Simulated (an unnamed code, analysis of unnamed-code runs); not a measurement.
# Li2O (Fm-3m):V_O (F centre), energy along the line between two charge states (+1/0)

How strongly does a change of charge at V_O (F centre) couple to the lattice of Li2O (Fm-3m)? We take a cell of 135 host atoms with 1 O taken out, with the states relaxed beforehand.

Main program and level: unnamed code; plane-wave PAW DFT, LDA; two charge states of a defect supercell on the line between their minima, with what follows for optical transitions and capture.

Most raw output is cut from this account.

## (1) The starting structure

The cell holds 134 atoms: 90 Li and 44 O. Cell: a = 9.533 Å, b = 9.533 Å, c = 15.888 Å, α = 60.0°, β = 60.0°, γ = 60.0°. It derives from Li2O (space group Fm-3m). Nearest the centre at fractional (0.333, 0.667, 0.600): Li25 at 2.02 Å, Li37 at 2.03 Å, Li41 at 2.03 Å, Li86 at 2.03 Å, Li67 at 2.03 Å, Li22 at 2.03 Å, Li71 at 2.04 Å, Li83 at 2.04 Å.

Known beforehand: the electronic dielectric constant, 2.93, and the static one, 6.74, computed on the host (DFPT, PBEsol, on the LDA cell), and a cell off the functional's own equilibrium shifts the ionic part.

The cell's shortest repeat is 9.5 Å.

Found beforehand by place-levels on the two relaxed states: the level (+1/0) lies 2.51 eV above the valence top of a gap of 4.96 eV (LDA).

## (2) Charge 0 at its own minimum

This point is the zero of the line: the relaxed structure of the state that holds the electron.

The input, cc1.q0.l0/input.yaml:

```yaml
crystal:
  lattice:
    - [0.0, 6.74086182, 6.74086182]
    - [6.74086182, 0.0, 6.74086182]
    - [11.23476969, 11.23476969, 0.0]
  atoms:
    - { symbol: Li, position: [0.25058824326, 0.24991782389, 0.14953374067] }
    - { symbol: Li, position: [0.0839821493, 0.08286361586, 0.04953724267] }
[... 5 atom lines left out ...]
    - { symbol: Li, position: [0.08316178651, 0.08374543666, 0.44876489667] }
[... 1 atom line left out ...]
    - { symbol: Li, position: [0.24893720587, 0.24888856382, 0.7505893523] }
    - { symbol: Li, position: [0.08315582972, 0.08337914096, 0.65028528157] }
    - { symbol: O, position: [-0.00109234246, 0.00138249638, 0.59960953073] }
[... 9 atom lines left out ...]
    - { symbol: Li, position: [0.24708089475, 0.57949254468, 0.54730994331] }
[... 2 atom lines left out ...]
    - { symbol: Li, position: [0.24724496258, 0.5794996827, 0.75582313318] }
    - { symbol: Li, position: [0.08295984015, 0.41560365138, 0.65046850207] }
[... 2 atom lines left out ...]
    - { symbol: Li, position: [0.08309279654, 0.41549388185, 0.85001196955] }
[... 4 atom lines left out ...]
    - { symbol: Li, position: [0.24940155832, 0.91730065077, 0.34927496571] }
[... 2 atom lines left out ...]
    - { symbol: Li, position: [0.24729367538, 0.92698763727, 0.54732603299] }
[... 2 atom lines left out ...]
    - { symbol: Li, position: [0.24885915637, 0.91735682867, 0.75063257289] }
    - { symbol: Li, position: [0.07296092624, 0.75327542752, 0.65188991348] }
    - { symbol: O, position: [-0.00112009478, 0.6663695479, 0.59959703071] }
[... 1 atom line left out ...]
    - { symbol: Li, position: [0.08329585521, 0.75069036769, 0.84991792235] }
    - { symbol: O, position: [-0.00153213242, 0.66625926796, 0.80103976334] }
[... 8 atom lines left out ...]
    - { symbol: O, position: [0.33403141758, 0.00183686226, 0.39816459118] }
[... 2 atom lines left out ...]
    - { symbol: O, position: [0.33392990686, 0.00146680356, 0.59959468391] }
[... 9 atom lines left out ...]
    - { symbol: Li, position: [0.59456243819, 0.57949115105, 0.54743096406] }
[... 2 atom lines left out ...]
    - { symbol: Li, position: [0.58452972368, 0.58125817275, 0.7506456445] }
    - { symbol: Li, position: [0.42085156503, 0.40518886473, 0.65191969318] }
    - { symbol: O, position: [0.33394773557, 0.3312622974, 0.59962497198] }
[... 1 atom line left out ...]
    - { symbol: Li, position: [0.41827080725, 0.41529132188, 0.85008247735] }
    - { symbol: O, position: [0.33381593654, 0.33084198329, 0.80108016266] }
[... 6 atom lines left out ...]
    - { symbol: Li, position: [0.58487441647, 0.91736349302, 0.54860770928] }
    - { symbol: Li, position: [0.42102085406, 0.75322814333, 0.4430365973] }
    - { symbol: O, position: [0.33408636289, 0.66649549812, 0.39815525584] }
[... 1 atom line left out ...]
    - { symbol: Li, position: [0.42093427099, 0.75348925022, 0.65196245279] }
[... 2 atom lines left out ...]
    - { symbol: O, position: [0.33385822081, 0.66619944133, 0.80106537461] }
[... 24 atom lines left out ...]
    - { symbol: Li, position: [0.91644981174, 0.58151198588, 0.75056135292] }
    - { symbol: Li, position: [0.75110487509, 0.41565478602, 0.65033842162] }
    - { symbol: O, position: [0.66895543098, 0.33133371448, 0.59960679638] }
[... 9 atom lines left out ...]
    - { symbol: Li, position: [0.91685420661, 0.91713981489, 0.54881183938] }
[... 1 atom line left out ...]
    - { symbol: O, position: [0.66940403597, 0.66648524207, 0.39815563388] }
    - { symbol: Li, position: [0.91651794035, 0.91712559446, 0.75059284154] }
[... 1 atom line left out ...]
    - { symbol: O, position: [0.66897478394, 0.66636626721, 0.59961762704] }
[... 2 atom lines left out ...]
    - { symbol: O, position: [0.66707596161, 0.66608161905, 0.80001743201] }
  host:
    repeats: [3, 3, 5]
    atoms:
      - { symbol: Li, position: [0.75, 0.75, 0.75] }
      - { symbol: Li, position: [0.25, 0.25, 0.25] }
      - { symbol: O, position: [0.0, 0.0, 0.0] }
basis:
  ecutwfc: 420
  xc_grid: 2
hamiltonian:
  xc: lda
kpoints:
  mp_grid: { grid: [1, 1, 1] }
scf:
  occupations: { method: fermi_dirac, width: 0.01 }
  max_iter: 100
output:
  forces: true
  charged_corrections:
    epsilon: 2.93
    static_epsilon: 6.74
    defect_position: [0.333333, 0.666667, 0.6]
  eigenvalues: true
checkpoint:
  read: "../q0.relax_smeared.run"
  write: "../cc1.q0.l0.run"
  compress: false
  write_wavefunctions: false
  write_every: 100000
```

Launch:

```bash
> dft run input.yaml --threads 4 --pin off --max-ram 7536MiB --backend cpu --events-out ev --progress --plain --runs-dir out
```

It took 3.4 s on 4 threads of Intel Xeon 6975P-C (Granite Rapids), shared host; peak memory 1.4 GiB; 12 s of CPU time.

## (3) Points between and beyond the minima

The two minima differ in many coordinates; the straight line between them reduces these to one, along which both energy curves can be drawn. Points beyond both ends test how harmonic the wells are.

Structures on the straight line R(λ) = R₀ + λ (R₁ − R₀), with the centre of mass held: λ = 0 is the minimum of charge 0, λ = 1 that of charge +1. Each run starts from a saved state.

One of them, charge +1, moment 1, at λ = -1:

The input cc1.qp1_M1.lm1/input.yaml repeats cc1.q0.l0/input.yaml but for the atoms, which stand at λ = -1, and these sections:

```yaml
total_charge: 1
magnetization:
  spin_polarized: true
  initial_magnetization: 1
  spin_locking: { lock_magnetization: hard }
output:
  forces: true
  charged_corrections:
    epsilon: 2.93
    static_epsilon: 6.74
    defect_position: [0.333333, 0.666667, 0.6]
checkpoint:
  read: "../qp1_M1.relax_smeared.run"
  write: "../cc1.qp1_M1.lm1.run"
  compress: false
  write_wavefunctions: false
  write_every: 100000
```

Run time: 24 s. Hardware: 4 threads; peak memory 2.4 GiB; 93 s of CPU time.

One of them, charge 0, at λ = -1:

The input cc1.q0.lm1/input.yaml has the atoms of cc1.qp1_M1.lm1/input.yaml; these sections differ:

```yaml
checkpoint:
  read: "../q0.relax_smeared.run"
  write: "../cc1.q0.lm1.run"
  compress: false
  write_wavefunctions: false
  write_every: 100000
```

Left out against it: total_charge and magnetization.

The job ended after 8.9 s (4 threads; peak memory 1.4 GiB; 32 s of CPU time).

All points, each state counted from its own lowest energy (eV):

```csv
λ,Q (amu½ Å),"charge +1, moment 1",charge 0
-1,-0.929,2.1055,0.5316
-0.5,-0.465,1.1754,0.1306
0,0.000,0.5178,0.0000
0.25,0.232,0.2899,0.0327
0.5,0.465,0.1283,0.1288
0.75,0.697,0.0320,0.2865
1,0.929,0.0000,0.5039
1.5,1.394,0.1245,1.1090
2,1.859,0.4912,1.9222
```

The 18 points took 4.1 min together, 9.4 s each at the median.

On a common scale the upper curve is charge +1 with an electron at the conduction bottom, so its minimum is set 2.44 eV (gap less level) over that of charge 0.

## (4) The curves put together

Each curve is fitted by a parabola E = ½ Ω² Q² through its own minimum; ħΩ is the phonon energy of the one effective mode and S = relaxation energy / ħΩ its Huang–Rhys factor.

ΔQ = 0.929 amu½ Å, ΔR = 0.339 Å, so the mode's mass is 7.5 amu.

```csv
state,ħΩ (meV),relaxation energy (eV),S,largest miss of the parabola (meV)
"charge +1, moment 1",71.2,0.518,7.28,32.2
charge 0,68.7,0.504,7.34,44.6
```

The fit is rough: for the lower state it misses by up to 45 meV, the two points next to the minimum give ħΩ = 71 meV, and relaxation energy and ΔQ alone give 70 meV.

Move from the lower to the upper state's minimum by atom:

```csv
atom,x (Å),y (Å),z (Å),size
Li25,0.060,0.059,-0.059,0.103
Li67,-0.057,0.058,0.057,0.099
Li83,-0.056,-0.057,0.057,0.098
Li37,0.058,-0.056,0.055,0.098
Li22,-0.055,-0.055,-0.057,0.096
Li41,0.055,-0.056,-0.055,0.096
Li71,-0.055,0.054,-0.053,0.094
Li86,0.052,0.053,0.054,0.092
Li44,0.034,0.000,-0.002,0.034
Li11,0.032,0.005,-0.006,0.033
Li8,-0.006,-0.032,0.002,0.033
Li34,-0.002,-0.032,0.001,0.032
```

## (5) Vertical changes of charge, corrected

In an optical transition the ions can't follow, so only the electrons screen the change of charge; place-levels corrects the end points with that in mind.

The input, cc1.vertical.yaml:

```yaml
host:
  run: host.point.run
  levels_from: { run: edges.point.run }
states: [qp1_M1.point.run, q0.point.run]
geometry_from:
  qp1_M1.point.run: qp1_M1.relax_smeared.run
  q0.point.run: q0.relax_smeared.run
  host.point.run: host.relax.run
  cc1.qp1_M1.l1.run: qp1_M1.relax_smeared.run
  cc1.q0.l0.run: q0.relax_smeared.run
chemical_potentials:
  O:
    energy: -552.351713
    dataset: "<sha256 of the dataset>"
epsilon: 2.93
static_epsilon: 6.74
vertical:
  - { from: cc1.qp1_M1.l1.run, to: cc1.q0.l1.run, alignment: { sites: { defect_position: [0.333333, 0.666667, 0.6] } } }
  - { from: cc1.q0.l0.run, to: cc1.qp1_M1.l0.run, alignment: { sites: { defect_position: [0.333333, 0.666667, 0.6] } } }
```

Launch:

```bash
> dft place-levels cc1.vertical.yaml -- --threads 4 --pin off --max-ram 7536MiB
```

Wall time 0.43 s (4 threads).

Vertical changes of charge, corrected (eV). The first two columns give the cost with the electron taken from or given to that edge; the vertical level is the first column, with its sign turned where an electron leaves. One-particle levels count from the valence top, with their correction in brackets; a star marks one that the program finds not clear of the host's bands.

```csv
charges,"cost, electron at the valence top","cost, electron at the conduction bottom",correction,"one-particle level, first charge",second charge
+1 to 0,3.37,-1.59,0.15,2.36 (-0.48),4.46 (+0.78)
0 to +1,-1.64,3.32,0.56,2.84 (+0.08),0.53 (-1.20)
```

## (6) Orbitals for the electron–phonon coupling

The coupling needs overlaps of orbitals at neighbouring structures, which the program takes from norm-conserving runs with a tight threshold. They are made at the minimum of charge 0, the less charged state, and at four steps along the line, two short and two twice as long. The cutoff is set under the files' recommended 1143 eV to save time; its effect on the coupling is not tested here.

The input cc1.nc0/input.yaml has the atoms of cc1.q0.l0/input.yaml; these sections differ:

```yaml
crystal:
  symmetry: { detect: false }
basis:
  xc_grid: 2
  ecutwfc: 820
hamiltonian:
  xc: lda
  pseudopotentials: { kind: nc }
scf:
  occupations: { method: fermi_dirac, width: 0.01 }
  max_iter: 120
  lower_state_search: "off"
  n_extra_bands: 83
  convergence: { dr2_threshold: "1.0e-12 eV" }
output:
  orbitals: { bands: [v30, c30], seedname: "../cc1.nc0" }
  eigenstates: { localisation: true }
checkpoint:
  write: "../cc1.nc0.run"
  compress: false
  write_wavefunctions: true
  write_every: 100000
```

Left out against it: crystal.host.

Launch:

```bash
> dft run input.yaml --threads 4 --pin off --max-ram 7536MiB --backend cpu --events-out ev --progress --plain --runs-dir out
```

Elapsed: 19 s, on 4 threads; peak memory 2.6 GiB.

Levels next to the filling edge (bands from 0):

```csv
spin,band,energy (eV),occupation,spread over (atoms)
both,261,2.729,2.00,40.1
both,262,2.729,2.00,40.1
both,263,2.895,2.00,50.8
both,264,2.895,2.00,51.2
both,265,2.895,2.00,54.2
both,266,5.789,2.00,12.0
both,267,8.505,0.00,94.8
both,268,8.628,0.00,112.6
both,269,8.704,0.00,101.7
both,270,8.707,0.00,109.8
both,271,8.718,0.00,107.5
```

The displaced runs:

```csv
Q (amu½ Å),outcome,energy less the first (meV),time
-0.2176,converged,29.50,20 s
-0.1088,converged,7.52,18 s
0.1088,converged,6.79,20 s
0.2176,converged,27.73,19 s
```

## (7) The coupling

The slope of the matrix element between the defect level and the band-edge states, along the line, is the coupling that drives capture.

The input, cc1.yaml:

```yaml
reference: cc1.nc0.orbitals
displaced: [cc1.nc1.orbitals, cc1.nc2.orbitals, cc1.nc3.orbitals, cc1.nc4.orbitals]
states: [v8, c8]
```

Launch:

```bash
> dft overlap-orbitals cc1.yaml
```

The job ended after 0.3 s (4 threads).

W = d⟨defect|H|band⟩/dQ in eV amu⁻½ Å⁻¹, root mean square over the states named: the first spread-out states under and over the defect level, with partners within 0.06 eV, five at most; they need not be the host's band edges:

```csv
carrier,spin,defect level,edge states,|W|,|W| with the projectors' correction,fit error,slope of the defect level (same unit)
hole,both,v1,v2 v3 v4,1.2e-4,1.3e-4,4.0e-7,1.024
electron,both,v1,c1,1.6e-4,1.7e-4,4.5e-6,1.024
```

## (8) Masses of the carriers

A charged centre draws or repels the carrier, by a factor that depends on its mass.

The input, masses/input.yaml:

```yaml
crystal:
  lattice:
    - [0.0, 2.2469539386, 2.2469539386]
    - [2.2469539386, 0.0, 2.2469539386]
    - [2.2469539386, 2.2469539386, 0.0]
  atoms:
    - { symbol: Li, position: [0.75, 0.75, 0.75] }
    - { symbol: Li, position: [0.25, 0.25, 0.25] }
    - { symbol: O, position: [0.0, 0.0, 0.0] }
basis:
  ecutwfc: 420
  xc_grid: 2
hamiltonian:
  xc: lda
kpoints:
  mp_grid: { grid: [11, 11, 11] }
scf:
  occupations: { method: fixed }
  n_extra_bands: 6
  self_checks: high
output:
  eigenstates:
    kpoints:
      - [0.0, 0.0, 0.0]
      - [0.0, 0.01072841, 0.01072841]
      - [0.0, -0.01072841, -0.01072841]
      - [0.01072841, 0.0, 0.01072841]
      - [-0.01072841, 0.0, -0.01072841]
      - [0.01072841, 0.01072841, 0.0]
      - [-0.01072841, -0.01072841, 0.0]
      - [0.0, 0.5, 0.5]
      - [0.0, 0.51072841, 0.51072841]
      - [0.0, 0.48927159, 0.48927159]
      - [0.01072841, 0.5, 0.51072841]
      - [-0.01072841, 0.5, 0.48927159]
      - [0.01072841, 0.51072841, 0.5]
      - [-0.01072841, 0.48927159, 0.5]
checkpoint:
  read: "../edges.run"
```

Launch:

```bash
> dft run input.yaml --threads 4 --pin off --max-ram 7536MiB --backend cpu --events-out ev --progress --plain --runs-dir out
```

It took 0.29 s on 4 threads; peak memory 0.3 GiB.

Second differences of the edge levels at 0.03 Å⁻¹, averaged as inverse masses over directions and degenerate bands, give 0.49 mₑ for electrons and 1.33 mₑ for holes (no spin–orbit coupling). They enter the Sommerfeld factor and the thermal velocity alone.

## (9) Capture of an electron, charge +1 to 0

The curves, the energy released (gap less level) and the coupling give the rate of capture by emission of many phonons. The lines are broadened by 0.8 of the final state's quantum from a parabola through all points (the command fits its own curves, starred points included); the degeneracy counts equivalent final structures from the two point groups; the ions beyond the cell enter as one more mode, at the host's longitudinal optical energy from its linear-response run.

The input, cc1.electron.yaml:

```yaml
curves:
  runs:
    initial: [cc1.qp1_M1.lm1.run, cc1.qp1_M1.lm0.5.run, cc1.qp1_M1.l0.run, cc1.qp1_M1.l0.25.run, cc1.qp1_M1.l0.5.run, cc1.qp1_M1.l0.75.run, cc1.qp1_M1.l1.run, cc1.qp1_M1.l1.5.run, cc1.qp1_M1.l2.run]
    final: [cc1.q0.lm1.run, cc1.q0.lm0.5.run, cc1.q0.l0.run, cc1.q0.l0.25.run, cc1.q0.l0.5.run, cc1.q0.l0.75.run, cc1.q0.l1.run, cc1.q0.l1.5.run, cc1.q0.l2.run]
    polar_host:
      electronic_epsilon: 2.93
      static_epsilon: 6.74
      phonon_energy: "92.4 meV"
energy_released: "2.445 eV"
coupling: 0.00017
coupling_at: final
degeneracy: 1
carrier:
  effective_mass: 0.494
  charge_ratio: -1
  epsilon: 6.74
temperatures: [100, 200, 300, 350, 600, 700]
broadening: "54.9 meV"
```

Launch:

```bash
> dft capture-carriers cc1.electron.yaml
```

It took 0.41 s on 4 threads.

## (10) Capture of a hole, charge 0 to +1

The curves, the energy released (the level) and the coupling give the rate of capture by emission of many phonons. The lines are broadened by 0.8 of the final state's quantum from a parabola through all points (the command fits its own curves, starred points included); the degeneracy counts equivalent final structures from the two point groups; the ions beyond the cell enter as one more mode, at the host's longitudinal optical energy from its linear-response run.

The input, cc1.hole.yaml:

```yaml
curves:
  runs:
    initial: [cc1.q0.lm1.run, cc1.q0.lm0.5.run, cc1.q0.l0.run, cc1.q0.l0.25.run, cc1.q0.l0.5.run, cc1.q0.l0.75.run, cc1.q0.l1.run, cc1.q0.l1.5.run, cc1.q0.l2.run]
    final: [cc1.qp1_M1.lm1.run, cc1.qp1_M1.lm0.5.run, cc1.qp1_M1.l0.run, cc1.qp1_M1.l0.25.run, cc1.qp1_M1.l0.5.run, cc1.qp1_M1.l0.75.run, cc1.qp1_M1.l1.run, cc1.qp1_M1.l1.5.run, cc1.qp1_M1.l2.run]
    polar_host:
      electronic_epsilon: 2.93
      static_epsilon: 6.74
      phonon_energy: "92.4 meV"
energy_released: "2.513 eV"
coupling: 0.00013
coupling_at: initial
degeneracy: 1
carrier:
  effective_mass: 1.329
  charge_ratio: 0
  epsilon: 6.74
temperatures: [200, 250, 300, 400, 500, 700]
broadening: "56.9 meV"
```

Launch:

```bash
> dft capture-carriers cc1.hole.yaml
```

Wall time 0.4 s (4 threads).

With curves fitted to degree 4 the command refused:

```text
Error: invalid value for `curves`: the initial curve: the fitted polynomial of degree 4 falls without bound. Take an even degree from 2, another one if this is even, or add points further out
```

## (11) Results

| Quantity | Value |
| --- | --- |
| level (plus 1/0) above the valence top | 2.51 eV |
| ΔQ | 0.93 amu½ Å |
| relaxation energy of charge plus 1 | 0.52 eV |
| relaxation energy of charge 0 | 0.50 eV |
| effective phonon of charge 0 | 69 meV |
| Huang–Rhys factor of charge 0 | 7.3 |
| vertical level, plus 1 to 0 | 3.37 eV above the valence top |
| vertical level, 0 to plus 1 | 1.64 eV above the valence top |
| coupling to the filled band states v2 v3 v4 | 1.3e-4 eV amu⁻½ Å⁻¹ |
| coupling to the empty band states c1 | 1.7e-4 eV amu⁻½ Å⁻¹ |

**Reading.** A change of charge +1/0 moves the atoms by ΔQ = 0.93 amu½ Å and the cell's lattice takes up 0.52 eV (charge +1) and 0.50 eV (charge 0). From the lower to the upper state's minimum the largest moves are 0.09 to 0.10 Å, by 8 Li atoms, 2.0 Å from the defect's centre. From the cell's curves alone, an electron falling from the conduction bottom emits at 1.94 eV, and lifting it back takes 2.96 eV. For +1 to 0, the corrected one-particle levels (2.36 and 4.46 eV) miss the vertical level from total energies (3.37 eV) by up to 1.08 eV; LDA's curvature in the occupation and the error of the finite-size corrections both go into that miss. For 0 to +1, the corrected one-particle levels (2.84 and 0.53 eV) miss the vertical level from total energies (1.64 eV) by up to 1.21 eV; LDA's curvature in the occupation and the error of the finite-size corrections both go into that miss. With the corrections the emission is 1.59 eV, not 1.94: the difference comes from what the ions beyond the cell would take up later and the corrections and alignments at the two structures. Along this line the defect level barely couples to the empty band states taken, so the printed electron coefficient (1.0e-16 cm³/s at 300 K) isn't taken as a result: other states of the band, or modes off this line, can couple more. Along this line the defect level barely couples to the filled band states taken, so the printed hole coefficient (1.3e-18 cm³/s at 300 K) isn't taken as a result: other states of the band, or modes off this line, can couple more. The band states that the cell holds at the zone centre lie 0.65 eV farther apart than the gap, either because an edge doesn't fold onto this point or because the defect and the small cell push them apart; a coupling or rate may be that of a state off the edge. One coordinate stands for all modes. Where the curves cross high up or not at all, a rate falls steeply with the energy released, so the functional's gap error can move it by orders of magnitude. Ions beyond the cell can't answer the change of charge, so relaxation energies and S on the line, which come from uncorrected cell energies, are too small in ionic hosts, in small cells by a factor that can pass two. The runs told in this session's steps took 5.7 min of wall time together, on 4 threads. Limits: sampling at the zone centre alone can move energies of charged and open-shell states by tenths of an eV or more in cells of this size; LDA makes the gap too small and tends to spread out bound carriers.

[Logs are printed without paths, hosts, clocks, repeated set-up lines and the standing remarks that a program may print on its own settings, such as how far it seeks lower states.]

[Hosts, paths, dates, database ids (printed as entryN), source tags and the programs' standing remarks are cut or masked in the printed files.]

[For some hosts the program warned that the k-mesh of the response run may be too coarse for force constants and the static dielectric constant; such warnings are not shown here.]
